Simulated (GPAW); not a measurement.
# AlP: optical spectrum from first principles

Aim: the dielectric function of AlP, and the optical constants that follow from it. The cell comes from an older database entry, whose edges can differ from later determinations, mostly by under a per cent.

Calculated with GPAW 26.7.0; DFT, PBE, plane-wave PAW (GPAW data sets), scalar-relativistic, RPA, optical limit.

Report form: the programs' logs are mostly left out.

The database entry behind the starting cell differs from later determinations by our own check (0.1 to 0.3 % short, probably kX units), so it need not match the best structure at ambient conditions.

## (1) Set-up

The structure is cubic, space group F-43m (No. 216). Conventional cell: a = 5.451 Å, b = 5.451 Å, c = 5.451 Å, α = 90.00°, β = 90.00°, γ = 90.00°. Nearest to P lie 4 Al at 2.36 Å. Al has 4 P at 2.36 Å nearest. Farther neighbours are not listed.

## (2) Ground state

The self-consistent density comes first; it also tells whether there is a gap, which decides the occupations and the need for a Drude term.

This step: DFT, PBE, plane-wave PAW (GPAW data sets), scalar-relativistic, ground state (GPAW 26.7.0).

The input, gs.py:

```python
from ase import Atoms
from ase.dft.bandgap import bandgap
from gpaw import GPAW, PW, FermiDirac

atoms = Atoms(['P', 'Al'],
              cell=[[0.000000000000, 2.725500000000, 2.725500000000],
                    [2.725500000000, 0.000000000000, 2.725500000000],
                    [2.725500000000, 2.725500000000, 0.000000000000]],
              scaled_positions=[[0.750000000000, 0.750000000000, 0.750000000000],
                                [0.000000000000, 0.000000000000, 0.000000000000]],
              pbc=[True, True, True])
atoms.calc = GPAW(mode=PW(500), xc='PBE', kpts={'size': (7, 7, 7), 'gamma': True},
                  occupations=FermiDirac(0.05), maxiter=150, txt='gs.txt')
print('energy (eV)', atoms.get_potential_energy())
print('Fermi level (eV)', atoms.calc.get_fermi_level())
print('valence electrons', atoms.calc.get_number_of_electrons())
print('gap (eV)', bandgap(atoms.calc, output=None)[0])
print('direct gap (eV)', bandgap(atoms.calc, direct=True, output=None)[0])
atoms.calc.write('gs.gpw')
```

Started as:

```sh
$ OMP_NUM_THREADS=1 python gs.py
```

It took 4.2 s on 1 thread of Intel Xeon Platinum 8488C (Sapphire Rapids), shared host; peak memory 0.13 GiB.

Read-outs, printed or worked out from the files:

```
energy                 : -10.32 eV
Fermi energy           : 5.133 eV
gap on the k-mesh      : 1.696 eV
direct gap on the mesh : 3.343 eV
electrons              : 8
```

There is a gap, 1.70 eV on this mesh (points off the mesh can give less), so no carriers' term is needed.

## (3) Bands for the response

At the fixed density, many empty bands are solved on the mesh of the response, since the spectrum sums over them.

This step: DFT, PBE, plane-wave PAW (GPAW data sets), scalar-relativistic, bands at fixed density (GPAW 26.7.0).

The input, nscf.py:

```python
from ase.dft.bandgap import bandgap
from gpaw import GPAW, FermiDirac

calc = GPAW('gs.gpw').fixed_density(kpts={'size': (11, 11, 11), 'gamma': True}, nbands=31, convergence={'bands': 25},
                                    occupations=FermiDirac(0.001), txt='nscf.txt')
print('gap (eV)', bandgap(calc, output=None)[0])
print('direct gap (eV)', bandgap(calc, direct=True, output=None)[0])
print('top band over the Fermi level (eV)', min(calc.get_eigenvalues(kpt=k)[24] for k in range(len(calc.get_ibz_k_points()))) - calc.get_fermi_level())
calc.write('full.gpw', mode='all')
```

Started as:

```sh
$ OMP_NUM_THREADS=1 python nscf.py
```

It took 15 s on 1 thread; peak memory 0.18 GiB.

Read-outs, printed or worked out from the files:

- gap on the k-mesh: 1.620 eV

## (4) Dielectric function, RPA

Local fields let the induced charge screen the field inside the cell, which as a rule lowers ε, most along directions where the density is uneven.

This step: DFT, PBE, plane-wave PAW (GPAW data sets), scalar-relativistic, RPA, optical limit (GPAW 26.7.0).

The input, df.py:

```python
from gpaw.response.df import DielectricFunction

df = DielectricFunction('full.gpw', frequencies={'type': 'nonlinear', 'domega0': 0.03, 'omega2': 8},
                        ecut=50,
                        eta=0.15,
                        nbands=25,
                        txt='df.txt')
for direction in ['x']:
    df.get_dielectric_function(xc='RPA', direction=direction, filename=f'df_{direction}.csv')
```

Started as:

```sh
$ OMP_NUM_THREADS=1 python df.py
```

The job ended after 3.4 s (1 thread; peak memory 0.21 GiB).

Read-outs, printed or worked out from the files:

| Item | Value |
| --- | --- |
| electronic dielectric constant ε∞, mean over x, y and z (by symmetry where fewer were run) | 7.623 |
| main peak of Im epsilon, first axis | 4.516 eV |

Some rows of df_x.csv (energy; Re and Im without local fields; Re and Im with them):

```text
0.000000, 8.661274, -0.000000, 7.623517, 0.000000
0.429336, 8.721322, 0.042525, 7.673514, 0.035403
0.878195, 8.919896, 0.092229, 7.838793, 0.076742
1.347938, 9.304509, 0.158038, 8.158687, 0.131383
1.840057, 9.970915, 0.258702, 8.712386, 0.214834
2.356191, 11.132698, 0.444587, 9.676715, 0.368983
2.898142, 13.387972, 0.919366, 11.550119, 0.766485
3.467895, 18.874534, 3.874442, 16.055740, 3.308689
4.067647, 21.182940, 17.697169, 17.539562, 13.933624
4.699832, 1.744594, 20.809089, 2.313311, 17.333620
5.367152, -2.953526, 14.634498, -1.569886, 11.743466
6.072622, -6.059017, 7.987708, -4.755597, 7.222496
6.819608, -4.456360, 5.186987, -3.209460, 4.655512
7.611886, -3.949794, 4.379461, -2.697633, 4.150213
8.453705, -3.436339, 2.389053, -2.587717, 2.616854
9.349861, -2.789079, 1.959865, -1.904604, 2.477866
10.305790, -2.209710, 1.373453, -1.499198, 1.916754
11.327680, -1.443997, 0.755988, -1.227795, 1.063214
12.422601, -0.934983, 0.484143, -0.795773, 0.697012
13.598673, -0.499610, 0.317948, -0.417986, 0.417495
```

Values under the direct gap are tails of Lorentzian lines. Table of Im ε, E ∥ x by photon energy; read off at these points:

| photon energy (eV) | Im ε, E ∥ x |
| --- | --- |
| 0.00 | 0 |
| 0.50 | 0.0415 |
| 1.00 | 0.0894 |
| 1.50 | 0.153 |
| 2.00 | 0.252 |
| 2.50 | 0.437 |
| 3.00 | 0.921 |
| 3.50 | 3.77 |
| 4.00 | 11.8 |
| 4.50 | 20.8 |
| 5.00 | 15.8 |
| 5.50 | 12.1 |
| 5.66 | 14.1 |
| 6.00 | 7.88 |
| 6.50 | 6.81 |
| 7.00 | 4.54 |
| 7.50 | 4.55 |
| 8.00 | 4.05 |
| 8.50 | 2.55 |
| 9.00 | 2.25 |
| 9.50 | 2.08 |
| 10.00 | 1.65 |
| 10.50 | 1.58 |
| 11.00 | 1.08 |
| 11.50 | 0.858 |
| 12.00 | 0.886 |
| 12.50 | 0.683 |
| 13.00 | 0.500 |
| 13.50 | 0.439 |

Table of Re ε, E ∥ x by photon energy:

| photon energy (eV) | Re ε, E ∥ x |
| --- | --- |
| 0.0 | 7.62 |
| 0.5 | 7.69 |
| 1.0 | 7.91 |
| 1.5 | 8.30 |
| 2.0 | 8.96 |
| 2.5 | 10.1 |
| 3.0 | 12.1 |
| 3.5 | 16.4 |
| 4.0 | 17.6 |
| 4.5 | 7.34 |
| 5.0 | -0.637 |
| 5.5 | -0.428 |
| 6.0 | -5.31 |
| 6.5 | -4.05 |
| 7.0 | -2.75 |
| 7.5 | -2.76 |
| 8.0 | -3.06 |
| 8.5 | -2.55 |
| 9.0 | -1.74 |
| 9.5 | -2.27 |
| 10.0 | -1.28 |
| 10.5 | -1.71 |
| 11.0 | -1.28 |
| 11.5 | -1.15 |
| 12.0 | -0.949 |
| 12.5 | -0.766 |
| 13.0 | -0.635 |
| 13.5 | -0.465 |

Table of refractive index n and extinction k by photon energy:

| photon energy (eV) | n | k |
| --- | --- | --- |
| 0.0 | 2.76 | 0 |
| 0.5 | 2.77 | 0.00748 |
| 1.0 | 2.81 | 0.0159 |
| 1.5 | 2.88 | 0.0266 |
| 2.0 | 2.99 | 0.0421 |
| 2.5 | 3.17 | 0.0689 |
| 3.0 | 3.48 | 0.132 |
| 3.5 | 4.08 | 0.462 |
| 4.0 | 4.40 | 1.34 |
| 4.5 | 3.83 | 2.71 |
| 5.0 | 2.76 | 2.87 |
| 5.5 | 2.42 | 2.51 |
| 6.0 | 1.45 | 2.72 |
| 6.5 | 1.39 | 2.45 |
| 7.0 | 1.13 | 2.01 |
| 7.5 | 1.13 | 2.01 |
| 8.0 | 1.00 | 2.02 |
| 8.5 | 0.727 | 1.75 |
| 9.0 | 0.743 | 1.51 |
| 9.5 | 0.635 | 1.64 |
| 10.0 | 0.634 | 1.30 |
| 10.5 | 0.555 | 1.42 |
| 11.0 | 0.444 | 1.22 |
| 11.5 | 0.377 | 1.14 |
| 12.0 | 0.418 | 1.06 |
| 12.5 | 0.361 | 0.946 |
| 13.0 | 0.294 | 0.849 |
| 13.5 | 0.295 | 0.743 |

Values under the direct gap are tails of Lorentzian lines. Loss function −Im 1/ε at q → 0, E ∥ x against energy loss; read off at these points:

| energy loss (eV) | loss function −Im 1/ε at q → 0, E ∥ x |
| --- | --- |
| 0.0 | 0 |
| 0.5 | 7.0e-4 |
| 1.0 | 0.00143 |
| 1.5 | 0.00222 |
| 2.0 | 0.00314 |
| 2.5 | 0.00431 |
| 3.0 | 0.00626 |
| 3.5 | 0.0133 |
| 4.0 | 0.0263 |
| 4.5 | 0.0428 |
| 5.0 | 0.0630 |
| 5.5 | 0.0824 |
| 6.0 | 0.0874 |
| 6.5 | 0.108 |
| 7.0 | 0.161 |
| 7.5 | 0.161 |
| 8.0 | 0.157 |
| 8.5 | 0.196 |
| 9.0 | 0.278 |
| 9.5 | 0.219 |
| 10.0 | 0.377 |
| 10.5 | 0.292 |
| 11.0 | 0.384 |
| 11.5 | 0.418 |
| 12.0 | 0.526 |
| 12.5 | 0.649 |
| 13.0 | 0.766 |
| 13.5 | 1.07 |

The reflectivity at normal incidence, E ∥ x has structure finer than the step of the table below, so its rows give means over 0.25 eV, whole bins alone (the curve runs from 0 to 14.0 eV). Peaks (eV: height): 5.867: 58.5, 6.656: 55.0, 8.147: 54.7, 9.617: 56.1, 10.735: 54.3, 11.479: 52.9, 12.916: 51.7.

Table of reflectivity at normal incidence, E ∥ x by photon energy; means over each step:

| photon energy (eV) | reflectivity at normal incidence, E ∥ x (%) |
| --- | --- |
| 0.25 | 22.0 |
| 0.50 | 22.1 |
| 0.75 | 22.3 |
| 1.00 | 22.6 |
| 1.25 | 23.0 |
| 1.50 | 23.5 |
| 1.75 | 24.1 |
| 2.00 | 24.9 |
| 2.25 | 25.9 |
| 2.50 | 27.1 |
| 2.75 | 28.7 |
| 3.00 | 30.7 |
| 3.25 | 33.5 |
| 3.50 | 37.2 |
| 3.75 | 40.1 |
| 4.00 | 43.2 |
| 4.25 | 47.0 |
| 4.50 | 49.8 |
| 4.75 | 49.1 |
| 5.00 | 50.3 |
| 5.25 | 49.2 |
| 5.50 | 47.3 |
| 5.75 | 55.5 |
| 6.00 | 56.5 |
| 6.25 | 50.8 |
| 6.50 | 52.3 |
| 6.75 | 52.4 |
| 7.00 | 47.4 |
| 7.25 | 44.6 |
| 7.50 | 46.7 |
| 7.75 | 46.4 |
| 8.00 | 50.3 |
| 8.25 | 53.8 |
| 8.50 | 52.1 |
| 8.75 | 50.6 |
| 9.00 | 44.4 |
| 9.25 | 43.6 |
| 9.50 | 51.9 |
| 9.75 | 51.2 |
| 10.00 | 42.1 |
| 10.25 | 42.0 |
| 10.50 | 49.9 |
| 10.75 | 53.3 |
| 11.00 | 50.1 |
| 11.25 | 48.6 |
| 11.50 | 51.7 |
| 11.75 | 47.1 |
| 12.00 | 47.0 |
| 12.25 | 49.3 |
| 12.50 | 47.5 |
| 12.75 | 49.7 |
| 13.00 | 50.5 |
| 13.25 | 47.9 |
| 13.50 | 46.7 |
| 13.75 | 41.7 |

Optical constants at common wavelengths, from n + ik = √ε:

| wavelength (nm) | n | k | R (%) | 1/α |
| --- | --- | --- | --- | --- |
| 1550 | 2.79 | 0.012 | 22.3 | 10.0 µm |
| 1064 | 2.83 | 0.019 | 22.8 | 4.4 µm |
| 800 | 2.89 | 0.028 | 23.6 | 2.3 µm |
| 633 | 2.98 | 0.041 | 24.8 | 1.2 µm |
| 532 | 3.10 | 0.058 | 26.3 | 732 nm |
| 405 | 3.53 | 0.147 | 31.3 | 219 nm |
| 248 | 2.76 | 2.872 | 50.7 | 6.9 nm |

Below the direct gap, k and the depth come from the tails of the Lorentzian lines, not from transitions.

Rows near the edge hang on the gap, which this functional as a rule makes too small, and phonon-assisted absorption is left out.

## (5) Outcome

```json
{"electronic dielectric constant ε∞, mean over x, y and z (by symmetry where fewer were run) (RPA)": "7.62", "main peak of Im epsilon, first axis": "4.52 eV"}
```

What this shows: At this level (PBE, RPA) AlP has ε∞ = 7.62 and n = 2.79 at 1550 nm, and Im ε peaks at 4.5 eV. On the mesh the gap is 1.62 eV and the least direct gap 3.34 eV, so on this mesh the band edges lie at different points. Local fields change the static value along x from 8.66 to 7.62 (-12 %). Distinct maxima of Im ε, read by a parabola through the highest points, lie at 4.52 eV (21) and 5.66 eV (14). Excitons and phonon-assisted transitions are missing; PBE gaps are as a rule too small, which pulls the onset down and ε∞ up. The sum runs over mesh points, so small or evenly spaced maxima can still be ripples of the mesh.

[Machine, clock and banner lines and Python warnings are left out of the logs.]

[Logs are printed without paths, hosts, clocks, repeated set-up lines and the standing remarks that a program may print on its own settings, such as how far it seeks lower states.]

[Hosts, paths, dates, database ids (printed as entryN), source tags and the programs' standing remarks are cut or masked in the printed files.]
